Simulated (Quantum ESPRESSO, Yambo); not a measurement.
BAs (F-43m), treated twice.

```
B As
1.0
     0.00000    2.38850    2.38850
     2.38850    0.00000    2.38850
     2.38850    2.38850    0.00000
B As
1 1
Direct
  0.00000 0.00000 0.00000
  0.25000 0.25000 0.25000
```

The cell and positions come from the Crystallography Open Database and are kept as given unless a step says otherwise.

The first (Yambo, G0W0 on PBE, norm-conserving files, 6×6×6 mesh, 80 bands, screening to 142.9 eV, Godby-Needs plasmon pole) moved the gap on the mesh from 1.29 eV to 2.15 eV.

Question: What gap does the second give (Yambo, one-shot Hartree-Fock on PBE, norm-conserving files, 6×6×6 mesh, 80 bands, static)?

7.05 eV, that is +4.89 eV from the first. Without screening, exchange opens the gap far too much.

A denser mesh or path gives a starting gap of 1.21 eV: the GW mesh misses a band edge, so its gaps are not the fundamental one.

The norm-conserving file of at least one element keeps a d shell over frozen s and p shells of the same row. Exchange with those shells is missing from the self-energy, an error of 0.3 to 0.9 eV in cases checked, whose sign depends on which edge lies on those atoms.

Measured cost of this study's runs, whether or not they are used above (BAs, 2 atoms, cutoff 76 Ry), all on 4 MPI ranks of Arm Neoverse V1, shared host:

| program | run | level | k-mesh | bands | screening cutoff | frequencies | wall time |
| --- | --- | --- | --- | --- | --- | --- | --- |
| Quantum ESPRESSO's pw.x | SCF | PBE | 8×8×8 | – | – | – | 4.4 s |
| Quantum ESPRESSO's pw.x | states at fixed density | PBE | 6×6×6 | 184 | – | – | 15 s |

Each time is that of one step. Some steps read the files of earlier runs, which need not all be listed here.

[Paths, hosts, dates, memory and timing lines, banners, echoed tables and standing remarks are left out of the program output.]

[Logs are printed without paths, hosts, clocks, repeated set-up lines and the standing remarks that a program may print on its own settings, such as how far it seeks lower states.]

[Runs of the session that timed out or met a known fault of the program may be left out.]

[Hosts, paths, dates, database ids (printed as entryN), source tags and the programs' standing remarks are cut or masked in the printed files.]

[This study's Quantum ESPRESSO runs used version 7.5.]
